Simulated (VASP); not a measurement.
# Elastic constants of silicon from strained (001) and (111) layers, and the out-of-plane strain of a (111) layer

An epitaxial layer takes its in-plane strain from the substrate, while its thickness adjusts freely. X-ray diffraction often gives the out-of-plane spacing first, and elastic constants are needed to turn it into in-plane strain and stress. For silicon we obtain the three cubic constants from two series of computed layers, then ask how much a (111) layer thins when it is stretched.

## Hooke's law for a layer with a free normal

For small strains, Hooke's law in the cube axes reads

$$\sigma_{xx}=C_{11}\varepsilon_{xx}+C_{12}(\varepsilon_{yy}+\varepsilon_{zz}),\qquad \sigma_{xy}=2C_{44}\varepsilon_{xy},$$

and likewise for the other axes. The atoms inside the cell are taken to be relaxed at each strain, so $C_{44}$ is the relaxed constant, lower than the one with clamped sublattices.

Let the in-plane strain be $\varepsilon_\parallel$ in all directions and the normal strain $\varepsilon_\perp$. The free surface requires $\sigma_{nn}=0$. We define

$$D=-\varepsilon_\perp/\varepsilon_\parallel,\qquad M=\sigma_\parallel/\varepsilon_\parallel .$$

**The (001) layer.** The normal stress is $C_{11}\varepsilon_\perp+2C_{12}\varepsilon_\parallel=0$, and the in-plane stress is $(C_{11}+C_{12})\varepsilon_\parallel+C_{12}\varepsilon_\perp$. Hence

$$D_{001}=\frac{2C_{12}}{C_{11}},\qquad M_{001}=C_{11}+C_{12}-\frac{2C_{12}^2}{C_{11}} .$$

Inserting $C_{12}=D_{001}C_{11}/2$ gives

$$C_{11}=\frac{M_{001}}{1+D_{001}/2-D_{001}^2/2}.$$

**The (111) layer.** With $\mathbf n=(1,1,1)/\sqrt3$, the strain tensor is $\varepsilon_{ij}=\varepsilon_\parallel\delta_{ij}+(\varepsilon_\perp-\varepsilon_\parallel)n_in_j$. All its diagonal elements equal $e=(2\varepsilon_\parallel+\varepsilon_\perp)/3$, and all its off-diagonal elements equal $s=(\varepsilon_\perp-\varepsilon_\parallel)/3$. Writing $3B=C_{11}+2C_{12}$, with $B$ the bulk modulus, we have diagonal stresses $3Be$ and off-diagonal stresses $2C_{44}s$.

The six off-diagonal products $n_in_j$ sum to 2, so

$$\sigma_{nn}=3Be+4C_{44}s=0 .$$

For a unit vector $\mathbf t$ in the plane, $t_x+t_y+t_z=0$, so the off-diagonal products sum to $-1$ and

$$\sigma_\parallel=3Be-2C_{44}s=-6C_{44}s=2C_{44}(\varepsilon_\parallel-\varepsilon_\perp).$$

The first condition gives $D_{111}$. The second gives $M_{111}=2C_{44}(1+D_{111})$, so that

$$D_{111}=\frac{2(3B-2C_{44})}{3B+4C_{44}},\qquad M_{111}=\frac{6C_{44}\,(3B)}{3B+4C_{44}} .$$

In the isotropic limit, $2C_{44}=C_{11}-C_{12}$, the first expression becomes $2C_{12}/C_{11}$, as it must.

**Slopes.** Least squares for a line through the origin gives

$$D=-\frac{\sum\varepsilon\varepsilon'}{\sum\varepsilon^2},\qquad M=\frac{\sum\varepsilon\sigma}{\sum\varepsilon^2},$$

where $\varepsilon$ is the imposed strain, $\varepsilon'$ the free one and $\sigma$ the in-plane stress. Third-order elasticity adds terms in $\varepsilon^2$ to $\varepsilon'$ and $\sigma$. They enter the sums as $\sum\varepsilon^3$, which vanishes for rows placed symmetrically about zero.

## The (001) series: $C_{11}$ and $C_{12}$

Strains are counted from the relaxed LDA cell.

| quantity | symbol | value | unit | origin |
| --- | --- | --- | --- | --- |
| cubic lattice constant of the unstrained cell, relaxed with LDA | $a_0$ | 5.4028 | Å | computed [1] |

[1] Computed: VASP 6.6.1, plane waves and PAW, LDA.

Series under biaxial strain in the (001) plane: imposed strain ε, free strain ε′ (along the normal) and mean in-plane stress σ (tension positive), both from their values at ε = 0 (computed: VASP 6.6.1, plane waves and PAW, LDA, atoms relaxed at each strain):

| ε (%) | ε′ (%) | σ (GPa) | ε² | ε·ε′ | ε·σ |
| --- | --- | --- | --- | --- | --- |
| −2.0 | 1.590 | −3.698 | 4.00 | −3.180 | 7.396 |
| −1.5 | 1.199 | −2.729 | 2.25 | −1.799 | 4.094 |
| −1.0 | 0.800 | −1.792 | 1.00 | −0.800 | 1.792 |
| 1.0 | −0.799 | 1.692 | 1.00 | −0.799 | 1.692 |
| 1.5 | −1.208 | 2.495 | 2.25 | −1.812 | 3.743 |
| 2.0 | −1.615 | 3.275 | 4.00 | −3.230 | 6.550 |
| sum |  |  | 14.50 | −11.620 | 25.266 |

The sums give

$$D_{001}=-\frac{-11.620}{14.50}=0.8014 .$$

Since strains are listed in per cent, the modulus carries a factor of 100:

$$M_{001}=100\times\frac{25.266}{14.50}=174.2\ \text{GPa}.$$

The constants follow:

$$C_{11}=\frac{174.2}{1+0.8014/2-0.8014^2/2}=161.4\ \text{GPa},$$

$$C_{12}=\frac{0.8014\times161.4}{2}=64.67\ \text{GPa},$$

$$3B=161.4+2\times64.67=290.7\ \text{GPa}.$$

At fixed $M_{001}$, differentiation shows how an error in $D_{001}$ reaches $C_{11}$:

$$\frac{\partial\ln C_{11}}{\partial\ln D}=\frac{0.8014\,(0.8014-0.5)}{1+0.8014/2-0.8014^2/2}=0.22 .$$

$C_{11}$ is thus well protected. $C_{12}$ takes the error in full, and the change in $C_{11}$ on top.

## The (111) series: $C_{44}$ and the prediction

Series under biaxial strain in the (111) plane: imposed strain ε, free strain ε′ (along the normal) and mean in-plane stress σ (tension positive), both from their values at ε = 0 (computed: VASP 6.6.1, plane waves and PAW, LDA, atoms relaxed at each strain):

| ε (%) | ε′ (%) | σ (GPa) | ε² | ε·ε′ | ε·σ |
| --- | --- | --- | --- | --- | --- |
| −2.0 | 0.975 | −4.726 | 4.00 | −1.950 | 9.452 |
| −1.5 | 0.723 | −3.494 | 2.25 | −1.085 | 5.241 |
| −1.0 | 0.474 | −2.300 | 1.00 | −0.474 | 2.300 |
| 1.0 | −0.450 | 2.161 | 1.00 | −0.450 | 2.161 |
| 1.5 | −0.675 | 3.184 | 2.25 | −1.013 | 4.776 |
| 2.0 | −0.880 | 4.176 | 4.00 | −1.760 | 8.352 |
| sum |  |  | 14.50 | −6.731 | 32.282 |

The modulus is

$$M_{111}=100\times\frac{32.282}{14.50}=222.6\ \text{GPa}.$$

Solving its formula for $C_{44}$,

$$C_{44}=\frac{M_{111}(3B)}{6(3B)-4M_{111}}=\frac{222.6\times290.7}{6\times290.7-4\times222.6}=75.79\ \text{GPa}.$$

The predicted strain ratio is

$$D_{111}^{*}=\frac{2\,(290.7-2\times75.79)}{290.7+4\times75.79}=0.469 .$$

The ratio found directly from the free strains is

$$D_{111}=-\frac{-6.731}{14.50}=0.4642 .$$

Finally, the Zener anisotropy is

$$A_Z=\frac{2C_{44}}{C_{11}-C_{12}}=\frac{2\times75.79}{161.4-64.67}=1.57 .$$

A value above one means that silicon is stiffer along [111] than along [001]. It is also why the (111) layer thins less than the (001) layer.

| step | symbol | value | unit |
| --- | --- | --- | --- |
| ratio −ε⊥/ε∥ for (001) | $D_{001}$ | 0.8014 | – |
| biaxial modulus for (001) | $M_{001}$ | 174.2 | GPa |
| C₁₁ | $C_{11}$ | 161.4 | GPa |
| C₁₂ | $C_{12}$ | 64.67 | GPa |
| C₁₁ + 2C₁₂, three times the bulk modulus | $3B$ | 290.7 | GPa |
| ratio −ε⊥/ε∥ for (111) | $D_{111}$ | 0.4642 | – |
| biaxial modulus for (111) | $M_{111}$ | 222.6 | GPa |
| C₄₄ from the (111) modulus | $C_{44}$ | 75.79 | GPa |
| ratio −ε⊥/ε∥ for (111), predicted | $D_{111}^{*}$ | 0.469 | – |
| Zener anisotropy | $A_Z$ | 1.57 | – |
| change of C₁₁, in per cent, for one per cent in D at fixed M | $\partial\ln C_{11}/\partial\ln D$ | 0.22 | – |

| quantity | this estimate | held against | unit | estimate less reference |
| --- | --- | --- | --- | --- |
| ratio −ε⊥/ε∥ of the (111) layer | 0.469 | 0.464 (a) | – | +0.0050 (+1.1 %) |
| C₁₁, against measurement | 161.4 | 165.7 (b) | GPa | −4.3 (−2.6 %) |
| C₁₂, against measurement | 64.67 | 63.9 (b) | GPa | +0.77 (+1.2 %) |
| C₄₄, against measurement | 75.79 | 79.5 (b) | GPa | −3.7 (−4.7 %) |
| lattice constant of the unstrained cell, against measurement (context: the zero of strain) | 5.4028 | 5.4311 (c) | Å | −0.028 (−0.5 %) |

(a) Full calculation: VASP 6.6.1, plane waves and PAW, LDA, atoms relaxed at each strain, slopes through the origin as in the table.

(b) Measured: "Equation of State, Stability, Anisotropy and Nonlinear Elasticity of Diamond-Cubic (ZB) Silicon by Phonon Imaging at High Pressure" (2010, arXiv:1007.2730); 300 K; picosecond acoustics phonon imaging; undoped single-crystal [100] platelet, 42 um thick, Al coated; Fit of group-velocity curves to imaging pattern; fast transverse mode not detected; values printed as those used for the overlaid curves, close to literature ultrasonic v.

(c) Measured: "Combined Raman spectroscopy and electrical transport measurements in ultra-high vacuum down to 3.7 K" (2024, arXiv:2410.03271); 300 K; literature lattice parameter and thermal expansion data; bulk silicon, value quoted from earlier work; literature value from thermal expansion data, not measured on this wafer.

## What the strain ratio tests

The free strains are converged to roughly 0.01 %. If every row erred by that much in the direction that tilts the line, $D$ would shift by about $0.01\times9/14.5\approx0.006$. The difference between prediction and direct result lies within this, so the two agree.

The meaning of this agreement is narrow. Adding the three normal stresses gives $2\sigma_\parallel=3B(2\varepsilon_\parallel+\varepsilon_\perp)$, hence $M_{111}=3B(1-D_{111}/2)$, from cubic symmetry alone. $C_{44}$ has dropped out. The test shows that both series contain the same bulk modulus; it does not test $C_{44}$ or the functional.

The linear ratio also has a limited range. At 2 % compression the (111) layer thickens by 0.975 %, but at 2 % tension it thins by only 0.880 %. Each differs from the linear law by about 5 %.

## What the measured constants say about silicon

The measured constants (arXiv:1007.2730, 300 K) are those used to draw group-velocity curves over phonon-imaging patterns. The fast transverse mode was not detected, and the values lie close to ultrasonic ones from the literature, so they are not a fully independent determination. They are still good enough to judge misses of several per cent.

The misses are clearer when sorted into volume change and shear. The computed $C_{11}-C_{12}$ lies about 5 % below the difference of the measured constants, and $C_{44}$ is low by nearly the same fraction. The bulk modulus is only about 1 % low. The slight excess in $C_{12}$ follows from this, since $3C_{12}=3B-(C_{11}-C_{12})$ and the soft shear term is subtracted.

Three causes can be weighed:

- **Temperature.** The computed constants belong to a static lattice. Vibrations and thermal expansion soften the real crystal by a per cent or a few, so correcting for them would widen the misses in $C_{11}$ and $C_{44}$.
- **Internal relaxation.** By symmetry, the (001) strain does not displace the two sublattices against each other, yet its shear constant is just as low. This argues against the relaxation as the source of the miss in $C_{44}$.
- **Cell size.** The LDA cell is 0.5 % short in length, or about 1.5 % in volume. The bulk modulus of a tetrahedral semiconductor rises by roughly 4 % per per cent of volume lost, so the small cell adds about 6 % to $B$. The close value of $B$ therefore rests on a cancellation. Silicon's shear constants respond only weakly to pressure and receive little such help.

What remains is a lattice that LDA makes several per cent too soft, openly in shear and hidden by the small cell in compression. Shear in the diamond structure mainly bends the angles between directional bonds; that LDA underestimates this angular stiffness is a plausible reading, but a conjecture.

For the layer, the consequence can be estimated. With $x=C_{44}/3B\approx0.26$,

$$\frac{\partial\ln D_{111}}{\partial\ln x}=-\frac{6x}{(1-2x)(1+4x)}\approx-1.6 .$$

The computed $x$ is about 4 % low, which makes $D_{111}$ about 6 % high. In the linear limit, the LDA constants give a strain ratio of about 0.47 for the (111) layer; the measured constants, put into the same formula, give about 0.44 for real silicon.

Wall times in the study that this comes from, which may hold more runs than are used here (VASP, Si, 2 atoms, cutoff 450 eV), on shared hosts:

| run | level | k-mesh | hardware | runs | wall time |
| --- | --- | --- | --- | --- | --- |
| cell relaxation | LDA | 10×10×10 | 8 MPI ranks of Intel Xeon 6975P-C (Granite Rapids) | 2 | 2 to 3.4 s each |
| relaxation of atoms | LDA | 10×10×10 | 2 MPI ranks of Intel Xeon 6975P-C (Granite Rapids) | 14 | 3.4 to 7.8 s each |
| SCF and bands | r2SCAN, spin-orbit | 8×8×8 | 2 MPI ranks of Intel Xeon 6975P-C (Granite Rapids) | 8 | 94 s to 2.5 min each |
| cell relaxation | LDA | 10×10×10 | 8 MPI ranks of AMD EPYC 7R43 (Zen 3) | 2 | 3.2 to 5 s each |
| relaxation of atoms | LDA | 10×10×10 | 2 MPI ranks of AMD EPYC 7R43 (Zen 3) | 17 | 7.4 to 34 s each |
| SCF and bands | r2SCAN, spin-orbit | 8×8×8 | 2 MPI ranks of AMD EPYC 7R43 (Zen 3) | 9 | 4.1 to 7.6 min each |
